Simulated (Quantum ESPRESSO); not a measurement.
# Collinear magnetic orders of TmP with Quantum ESPRESSO, part 2 of 2

A self-consistent run ends on one state, which hangs on the start. Several orders of TmP are started in Quantum ESPRESSO and their energies compared.

Quantum ESPRESSO 7.5; PBE with U = 6 eV on Tm f (atomic projectors); plane waves with SSSP 1.3 efficiency PBE potentials, no spin-orbit coupling.

So far, absolute magnetization (μB): step 2 (run 1, typed as ferro +) 1.48.

## 3. Run 2, typed as antiferro q=(0,1/2,1/2) +−

The cell is doubled to 4 atoms to hold this order. The wavevector q is in fractions of the reciprocal vectors of the crystal's primitive cell, as the cells of these inputs are built from it; moments change sign between cells as cos(2π q·R).

Contents of pw.in:

```
&CONTROL
  calculation = 'scf'
  prefix = 'pwscf'
  outdir = './tmp'
  pseudo_dir = './pseudo'
  disk_io = 'nowf'
/
&SYSTEM
  ibrav = 0
  nat = 4
  ntyp = 3
  ecutwfc = 50
  ecutrho = 400
  nbnd = 37
  occupations = 'smearing'
  smearing = 'fd'
  degauss = 0.00999582
  nspin = 2
  starting_magnetization(1) = 0.087
  starting_magnetization(2) = -0.087
  starting_magnetization(3) = 0
/
&ELECTRONS
  conv_thr = 8d-09
  electron_maxstep = 150
  mixing_beta = 0.3
/
ATOMIC_SPECIES
Tm1   168.9342 Tm.paw.z_23.atompaw.wentzcovitch.v1.2.upf
Tm2   168.9342 Tm.paw.z_23.atompaw.wentzcovitch.v1.2.upf
P      30.9738 P.pbe-n-rrkjus_psl.1.0.0.UPF
CELL_PARAMETERS angstrom
   0.0000000000    2.7878352202    2.7878352202
   5.5756704404    0.0000000000    5.5756704404
   5.5756704404    2.7878352202    2.7878352202
ATOMIC_POSITIONS crystal
Tm1     0.0000000000    0.0000000000    0.0000000000
Tm2     0.0000000000    0.5000000000    0.0000000000
P       0.5000000000    0.0000000000    0.5000000000
P       0.5000000000    0.5000000000    0.5000000000
K_POINTS automatic
8 4 8 0 0 0
HUBBARD {atomic}
U Tm1-4f 6.0000
U Tm2-4f 6.0000
```

Started as:

```console
OMP_NUM_THREADS=1 mpirun -n 2 pw.x -nk 2 -in pw.in > pw.out
```

Log:

```text
[banner, memory and clock lines left out]
Program PWSCF v.7.5 starts

     file Tm.paw.z_23.atompaw.wentzcovitch.v1.2.upf: wavefunction(s)  6S 0P 5D 0D 4F 0F renormalized
     file Tm.paw.z_23.atompaw.wentzcovitch.v1.2.upf: wavefunction(s)  6S 0P 5D 0D 4F 0F renormalized
     Message from routine setup:
     using ibrav=0 with symmetry is DISCOURAGED, use correct ibrav instead

     bravais-lattice index     =            0
     lattice parameter (alat)  =       7.4504  a.u.
     unit-cell volume          =     584.8680 (a.u.)^3
     number of atoms/cell      =            4
     number of atomic types    =            3
     number of electrons       =        56.00
     number of Kohn-Sham states=           37
     kinetic-energy cutoff     =      50.0000  Ry
     charge density cutoff     =     400.0000  Ry
     scf convergence threshold =      8.0E-09
     mixing beta               =       0.3000
     number of iterations used =            8  plain     mixing
     Exchange-correlation= PBE
                           (   1   4   3   4   0   0   0)
     Hubbard projectors: atomic
     Hubbard parameters of DFT+U (Dudarev formulation) in eV:
     U(Tm1-4f) =  6.0000
     U(Tm2-4f) =  6.0000

     Internal variables: lda_plus_u =T, lda_plus_u_kind = 0

     Internal variables: orbital_resolved =F, hub_pot_fix =F, apply_U = F

     celldm(1)=   7.450424  celldm(2)=   0.000000  celldm(3)=   0.000000
     celldm(4)=   0.000000  celldm(5)=   0.000000  celldm(6)=   0.000000

     crystal axes: (cart. coord. in units of alat)
               a(1) = (   0.000000   0.707107   0.707107 )
               a(2) = (   1.414214   0.000000   1.414214 )
               a(3) = (   1.414214   0.707107   0.707107 )

     reciprocal axes: (cart. coord. in units 2 pi/alat)
               b(1) = ( -0.707107  0.707107  0.707107 )
               b(2) = (  0.000000 -0.707107  0.707107 )
               b(3) = (  0.707107  0.707107 -0.707107 )

     PseudoPot. # 1 for Tm read from file:
     Tm.paw.z_23.atompaw.wentzcovitch.v1.2.upf
     Pseudo is Projector augmented-wave + core cor, Zval = 23.0

     PseudoPot. # 2 for Tm read from file:
     Tm.paw.z_23.atompaw.wentzcovitch.v1.2.upf
     Pseudo is Projector augmented-wave + core cor, Zval = 23.0

     PseudoPot. # 3 for P  read from file:
     P.pbe-n-rrkjus_psl.1.0.0.UPF
     Pseudo is Ultrasoft + core correction, Zval =  5.0

     atomic species   valence    mass     pseudopotential
     Tm1              23.00   168.93420     Tm( 1.00)
     Tm2              23.00   168.93420     Tm( 1.00)
     P                 5.00    30.97380     P ( 1.00)

     Starting magnetic structure
     atomic species   magnetization
     Tm1             0.087
     Tm2            -0.087
     P               0.000

     16 Sym. Ops., with inversion, found

   Cartesian axes

     site n.     atom                  positions (alat units)
         1        Tm1    tau(   1) = (   0.0000000   0.0000000   0.0000000  )
         2        Tm2    tau(   2) = (   0.7071068   0.0000000   0.7071068  )
         3        P      tau(   3) = (   0.7071068   0.7071068   0.7071068  )
         4        P      tau(   4) = (   1.4142136   0.7071068   1.4142136  )

     number of k points=    39  Fermi-Dirac smearing, width (Ry)=  0.0100
                       cart. coord. in units 2pi/alat
        k(    1) = (   0.0000000   0.0000000   0.0000000), wk =   0.0039062
        k(    2) = (   0.0883883   0.0883883  -0.0883883), wk =   0.0312500
        k(    3) = (   0.1767767   0.1767767  -0.1767767), wk =   0.0312500
        k(    4) = (   0.2651650   0.2651650  -0.2651650), wk =   0.0312500
        k(    5) = (  -0.3535534  -0.3535534   0.3535534), wk =   0.0078125
        [... 34 further k-points ...]

     Dense  grid:    79039 G-vectors     FFT dimensions: (  48,  96,  90)

     Smooth grid:    27835 G-vectors     FFT dimensions: (  36,  72,  60)

     Generating pointlists ...
     new r_m :   0.2917 (alat units)  2.1732 (a.u.) for type    1
     new r_m :   0.2917 (alat units)  2.1732 (a.u.) for type    2
     new r_m :   0.2917 (alat units)  2.1732 (a.u.) for type    3

     Initial potential from superposition of free atoms

     starting charge      55.9909, renormalised to      56.0000

     STARTING HUBBARD OCCUPATIONS:

     =================== HUBBARD OCCUPATIONS ===================
     ------------------------ ATOM    1 ------------------------
     Tr[ns(  1)] (up, down, total) =   7.00000  5.00000 12.00000
     Atomic magnetic moment for atom   1 =   2.00000
     [... lines left out ...]
     ------------------------ ATOM    2 ------------------------
     Tr[ns(  2)] (up, down, total) =   5.00000  7.00000 12.00000
     Atomic magnetic moment for atom   2 =  -2.00000
     [... lines left out ...]
     Number of occupied Hubbard levels =   24.0000

     Atomic wfc used for Hubbard projectors are NOT orthogonalized

     Starting wfcs are   72 randomized atomic wfcs
     Checking if some PAW data can be deallocated...

     Self-consistent Calculation

     iteration #  1     ecut=    50.00 Ry     beta= 0.30
     Davidson diagonalization with overlap
     ethr =  1.00E-02,  avg # of iterations =  2.9

     =================== HUBBARD OCCUPATIONS ===================
     ------------------------ ATOM    1 ------------------------
     Tr[ns(  1)] (up, down, total) =   7.00399  6.95609 13.96007
     Atomic magnetic moment for atom   1 =   0.04790
     [... lines left out ...]
     ------------------------ ATOM    2 ------------------------
     Tr[ns(  2)] (up, down, total) =   6.92537  7.00198 13.92736
     Atomic magnetic moment for atom   2 =  -0.07661
     [... lines left out ...]
     Number of occupied Hubbard levels =   27.8874

     total energy              =   -1918.76504146 Ry
     estimated scf accuracy    <       3.13491718 Ry

     total magnetization       =    -0.03 Bohr mag/cell
     absolute magnetization    =     0.40 Bohr mag/cell

     iteration #  2     ecut=    50.00 Ry     beta= 0.30
     Davidson diagonalization with overlap
     ethr =  5.60E-03,  avg # of iterations =  4.0

     total energy              =   -1916.60489603 Ry
     estimated scf accuracy    <      38.08139901 Ry

     total magnetization       =     0.20 Bohr mag/cell
     absolute magnetization    =     8.84 Bohr mag/cell

     [... further iterations left out ...]

     iteration # 99     ecut=    50.00 Ry     beta= 0.30
     Davidson diagonalization with overlap
     ethr =  4.38E-11,  avg # of iterations =  1.0

     total energy              =   -1920.75604938 Ry
     estimated scf accuracy    <       0.00000016 Ry

     total magnetization       =     0.07 Bohr mag/cell
     absolute magnetization    =     3.12 Bohr mag/cell

     iteration #100     ecut=    50.00 Ry     beta= 0.30
     Davidson diagonalization with overlap
     ethr =  4.38E-11,  avg # of iterations =  1.0

     Magnetic moment per site  (integrated on atomic sphere of radius R)
     atom   1 (R=0.292)  charge= 20.5535  magn=  1.5660
     atom   2 (R=0.292)  charge= 20.5725  magn= -1.5054
     atom   3 (R=0.292)  charge=  3.9479  magn= -0.0032
     atom   4 (R=0.292)  charge=  3.9640  magn=  0.0031

     End of self-consistent calculation

     =================== HUBBARD OCCUPATIONS ===================
     ------------------------ ATOM    1 ------------------------
     Tr[ns(  1)] (up, down, total) =   6.99919  5.46564 12.46483
     Atomic magnetic moment for atom   1 =   1.53354
     [... lines left out ...]
     ------------------------ ATOM    2 ------------------------
     Tr[ns(  2)] (up, down, total) =   5.51178  6.98939 12.50117
     Atomic magnetic moment for atom   2 =  -1.47761
     [... lines left out ...]
     Number of occupied Hubbard levels =   24.9660

     [... lines left out ...]
     the Fermi energy is    11.5996 ev

!    total energy              =   -1920.75604938 Ry
     estimated scf accuracy    <          5.4E-09 Ry
     smearing contrib. (-TS)   =      -0.04599098 Ry
     internal energy E=F+TS    =   -1920.71005841 Ry

     The total energy is F=E-TS. E is the sum of the following terms:
     one-electron contribution =    -644.32136108 Ry
     hartree contribution      =     308.82229690 Ry
     xc contribution           =     -80.13404452 Ry
     ewald contribution        =    -529.71191124 Ry
     Hubbard energy            =       0.38438535 Ry
     one-center paw contrib.   =    -975.74942382 Ry

     total magnetization       =     0.07 Bohr mag/cell
     absolute magnetization    =     3.12 Bohr mag/cell

     convergence has been achieved in 100 iterations
```

It took 25 min on 2 MPI ranks of Arm Neoverse V2, shared host; peak memory 1.2 GiB; 50 min of CPU time.

Spin moment in the atom's sphere by atom:

```csv
atom,spin moment in the atom's sphere (μB)
Tm1,1.57
Tm2,-1.51
P3,0.00
P4,0.00
```

Numbers from this step:

| Property | Result |
| --- | --- |
| smearing term TS | 0.6257 eV |
| magnetization | 0.069 μB |
| absolute magnetization | 3.117 μB |
| final state | antiferromagnetic |

## 4. Run 3, typed as antiferro q=(0,0,1/2) +−

This order needs a doubled cell of 4 atoms.

pw.in: that of step 3 with these lines changed.

```diff
@@ -33,11 +33,11 @@
    0.0000000000    2.7878352202    2.7878352202
-   5.5756704404    0.0000000000    5.5756704404
-   5.5756704404    2.7878352202    2.7878352202
+   2.7878352202    0.0000000000    2.7878352202
+   5.5756704404    5.5756704404    0.0000000000
 ATOMIC_POSITIONS crystal
 Tm1     0.0000000000    0.0000000000    0.0000000000
-Tm2     0.0000000000    0.5000000000    0.0000000000
-P       0.5000000000    0.0000000000    0.5000000000
-P       0.5000000000    0.5000000000    0.5000000000
+Tm2     0.0000000000    0.0000000000    0.5000000000
+P       0.5000000000    0.5000000000    0.2500000000
+P       0.5000000000    0.5000000000    0.7500000000
 K_POINTS automatic
-8 4 8 0 0 0
+8 8 4 0 0 0
 HUBBARD {atomic}
```

Log:

```text
     [... lines left out ...]
Program PWSCF v.7.5 starts
     [... lines left out ...]
     number of atoms/cell      =            4
     [... lines left out ...]
     number of electrons       =        56.00
     number of Kohn-Sham states=           37
     kinetic-energy cutoff     =      50.0000  Ry
     charge density cutoff     =     400.0000  Ry
     scf convergence threshold =      8.0E-09
     [... lines left out ...]
     12 Sym. Ops., with inversion, found
     [... lines left out ...]
     number of k points=    35  Fermi-Dirac smearing, width (Ry)=  0.0100
     [... lines left out ...]
     iteration #150     ecut=    50.00 Ry     beta= 0.30
     [... lines left out ...]
     estimated scf accuracy    <       0.00016956 Ry
     total magnetization       =     0.03 Bohr mag/cell
     absolute magnetization    =     3.14 Bohr mag/cell
     [... lines left out ...]
     convergence NOT achieved after 150 iterations: stopping
[key lines of the parts left out:]
total energy              =   -1920.75166173 Ry
```

It took 27 min on 2 MPI ranks; peak memory 1.1 GiB.

Residual by cycle:

cycle, log10 residual and a bar from the least value:
```
        1        1.6 #############################
       15        1.8 ##############################
       28        1.0 ########################
       42        1.2 ##########################
       55        0.7 ######################
       69        1.3 ##########################
       82        0.5 #####################
       96        0.4 ####################
      109       -2.6 
      123       -2.5 #
      136       -1.5 ########
      150       -2.6
```

No converged result was reached; the numbers in the log don't describe the system.

After 150 cycles the residual stands at 0.0023, against 5.6 at cycle 76 and a least value of 4.1e-4. The cap of 150 cycles in the input ended the loop.

## 5. Run 4, typed as no spin polarisation

Contents of pw.in:

```
&CONTROL
  calculation = 'scf'
  prefix = 'pwscf'
  outdir = './tmp'
  pseudo_dir = './pseudo'
  disk_io = 'nowf'
/
&SYSTEM
  ibrav = 0
  nat = 2
  ntyp = 2
  ecutwfc = 50
  ecutrho = 400
  nbnd = 21
  occupations = 'smearing'
  smearing = 'fd'
  degauss = 0.00999582
/
&ELECTRONS
  conv_thr = 4d-09
  electron_maxstep = 150
  mixing_beta = 0.3
/
ATOMIC_SPECIES
Tm    168.9342 Tm.paw.z_23.atompaw.wentzcovitch.v1.2.upf
P      30.9738 P.pbe-n-rrkjus_psl.1.0.0.UPF
CELL_PARAMETERS angstrom
   0.0000000000    2.7878352202    2.7878352202
   2.7878352202    0.0000000000    2.7878352202
   2.7878352202    2.7878352202    0.0000000000
ATOMIC_POSITIONS crystal
Tm      0.0000000000    0.0000000000    0.0000000000
P       0.5000000000    0.5000000000    0.5000000000
K_POINTS automatic
8 8 8 0 0 0
HUBBARD {atomic}
U Tm-4f 6.0000
```

Log:

```text
     [... lines left out ...]
Program PWSCF v.7.5 starts
     [... lines left out ...]
     number of atoms/cell      =            2
     [... lines left out ...]
     number of electrons       =        28.00
     number of Kohn-Sham states=           21
     kinetic-energy cutoff     =      50.0000  Ry
     charge density cutoff     =     400.0000  Ry
     scf convergence threshold =      4.0E-09
     [... lines left out ...]
     48 Sym. Ops., with inversion, found
     [... lines left out ...]
     number of k points=    29  Fermi-Dirac smearing, width (Ry)=  0.0100
     [... lines left out ...]
     iteration # 15     ecut=    50.00 Ry     beta= 0.30
     [... lines left out ...]
[key lines of the parts left out:]
total energy              =    -960.31282787 Ry
```

Wall time 28 s (2 MPI ranks); peak memory 0.47 GiB.

Residual by cycle:

cycle, log10 residual and a bar from the least value:
```
        1        1.3 #######################
        2        2.5 ##############################
        3        0.8 ####################
        5        0.8 ####################
        6        0.5 ###################
        7        0.7 ###################
        8        0.7 ####################
        9        0.7 ####################
       10        0.7 ####################
       12       -1.4 ########
       13       -1.4 ########
       14       -2.7
```

The run was cut off at its time limit.

After 14 cycles the residual stands at 0.0019.

## 6. Ranking

An order is kept where moments of 0.15 μB or more survive with the typed signs; meshes match where a doubled cell samples the same k points as the first cell.

Orders:

```csv
start,final state,typed order kept,energy over the lowest (meV a seeded atom),largest site moment (μB),net moment (μB a cell of the first run),mesh matched,CPU time (s)
ferro +,ferromagnetic,yes,520.5,1.377,1.484,yes,186.2
"antiferro q=(0,1/2,1/2) +-",antiferromagnetic,yes,0,1.566,0.03431,yes,3021
```

## 7. Fillings of the first corrected shells

```csv
start,type,spin,occupation numbers
ferro +,Tm,up,0.994 0.994 0.994 0.999 0.999 0.999 1.000
ferro +,Tm,down,0.798 0.805 0.805 0.805 0.813 0.813 0.813
"antiferro q=(0,1/2,1/2) +-",Tm1,up,0.999 0.999 0.999 1.000 1.000 1.000 1.001
"antiferro q=(0,1/2,1/2) +-",Tm1,down,0.610 0.610 0.610 0.638 0.999 0.999 0.999
"antiferro q=(0,1/2,1/2) +-",Tm2,up,0.475 0.537 0.537 0.982 0.982 0.998 1.000
"antiferro q=(0,1/2,1/2) +-",Tm2,down,0.993 0.993 1.000 1.000 1.001 1.001 1.001
```

## 8. Outcome

| Quantity | Value |
| --- | --- |
| moments, largest by run | 1.38, 1.57 μB |
| spread of the energies of the runs with moments | 521 meV a seeded atom |

**Reading.** Under a U these runs seem to end in unlike orbital states: the fillings of their corrected shells differ, or their energies lie too far apart for exchange alone. The differences are then no exchange energies, and the ranking says little of the magnetic order. Seeding all runs from one set of occupation matrices is the usual remedy. Open 4f shells have many stationary orbital fillings, so the state need not be the lowest, and spin-only moments miss the orbital part. Energies are free energies at an electronic temperature of 1580 K, which lowers moments and differences where the moments are itinerant. Degenerate orbitals of a corrected shell are partly filled. Whether a state of lower symmetry lies under this one was not tested; under a U it often does.

[Logs and program files are shortened in this print: banners, set-up blocks, solver, clock and traceback lines can be left out without a mark of their own.]

[Logs are printed without paths, hosts, clocks, repeated set-up lines and the standing remarks that a program may print on its own settings, such as how far it seeks lower states.]

[Hosts, paths, dates, database ids (printed as entryN), source tags and the programs' standing remarks are cut or masked in the printed files.]

[Where a cell is said to come from a database of computed structures, the database is the Materials Project.]
